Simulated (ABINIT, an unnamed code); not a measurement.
# CsH: vibrational entropy S against temperature, fitted and tested on a withheld row

The database entry behind the starting cell differs from later determinations by our own check (0.1 to 0.3 % short, probably kX units), so it need not match the best structure at ambient conditions.

System: CsH, 1 Cs and 1 H in the cell, space group Fm-3m. Cell as run: a = 4.310, b = 4.310, c = 4.310 Å, angles 60.0, 60.0, 60.0°, 2 atoms. From the study “CsH (Fm-3m): the gap against temperature”.

Method: DFT LDA, scalar-relativistic, plane waves, PseudoDojo norm-conserving pseudopotentials (ABINIT 10.8.3). Settings shared by all rows: cutoff 31 Ha, 6×6×6 k-mesh, nonlocal form spherical harmonics, fixed occupations, 2×2×2 q-mesh, DOS mesh 13×13×13. Electron-phonon coupling alone, on the mass shell and without the expansion of the lattice, changes the 1.75 eV Kohn-Sham gap of CsH (Fm-3m) by -130 meV at 0 K and by -60 meV at 300 K, in the last sum; the other sums gave +51, -71 and -121 meV at 0 K, so the value is not converged. These are harmonic frequencies at zero temperature: anharmonic shifts and linewidths and thermal expansion are left out. Spin-orbit coupling is left out, which can matter for the heavy elements here. The q mesh stands for a supercell only 8.6 Å across, so branches between the solved wavevectors are rough.

Harmonic thermodynamic functions per atom, summed over the density of states scaled to three modes an atom; melting is ignored.

Results; the value marked ? is withheld:

```csv
temperature (K),vibrational entropy S (J/mol-atom/K)
0,0.00
50,10.95
100,19.02
200,28.62
300,35.82
400,41.70
500,?
600,50.76
700,54.36
800,57.54
900,60.36
1000,62.91
```

Q: Fit the rows given and predict the vibrational entropy S at temperature = 500 K.

**Law.** At high temperature the harmonic entropy is S = 3R [ln(T/θ₀) + 1] + b/T², with kθ₀ the geometric mean of ħω, so S − 3R ln T is a straight line in 1/T² (3R = 24.943 J/(mol K), T in K). Only rows from 300 K up are used. In symbols, S − 3R ln T = c0 + c1 (10⁴/T²), with vibrational entropy S in J/mol-atom/K.

**Fit.** Least squares on 7 rows: the means are 0.0371096 for 10⁴/T² and -108.564 for S − 3R ln T; the sums about the means are Sxx = 0.00829651 and Sxy = 0.241973. So c1 = Sxy/Sxx = 29.1656 and c0 = -108.564 − c1 × 0.0371096 = -109.647.

```csv
temperature (K),10⁴/T²,S − 3R ln T,computed,fit,computed − fit
300,0.11111,-106.4517,35.82,35.865,-0.045
400,0.0625,-107.7475,41.70,41.623,0.077
600,0.027778,-108.8012,50.76,50.724,0.036
700,0.020408,-109.0462,54.36,54.354,0.006
800,0.015625,-109.1969,57.54,57.546,-0.006
900,0.012346,-109.3149,60.36,60.388,-0.028
1000,0.01,-109.3929,62.91,62.948,-0.038
```

The intercept is 3R (1 − ln θ₀), so θ₀ = exp(1 − c0/3R) = 220 K, or 153 cm⁻¹.

**Prediction.** At temperature = 500 K, 10⁴/T² = 0.04, the fit gives S − 3R ln T = -108.4804, so the law predicts 46.533 J/mol-atom/K. The computed value is 46.60 J/mol-atom/K, 0.067 above the prediction (0.1 % of it). The row lies between fitted rows, so this is an interpolation.

Wall times in the study that this comes from, which may hold more runs than are used here (ABINIT, LDA, CsH, 2 atoms, k-mesh 6×6×6, cutoff 31 Ha), on shared hosts:

| run | q-mesh | hardware | wall time |
| --- | --- | --- | --- |
| single point | – | 2 MPI ranks of Arm Neoverse N1 | 16 s |
| phonons by linear response | 2×2×2 | 2 MPI ranks of Arm Neoverse N1 | 11 min |
| phonon density of states | 2×2×2 | 1 thread of Arm Neoverse N1 | 2.3 s |

Each time is that of one step. Some steps read the files of earlier runs, which need not all be listed here.

[Host names and launcher messages were left out of these logs when they were recorded.]

[Logs are printed without paths, hosts, clocks, repeated set-up lines and the standing remarks that a program may print on its own settings, such as how far it seeks lower states.]

[Hosts, paths, dates, database ids (printed as entryN), source tags and the programs' standing remarks are cut or masked in the printed files.]
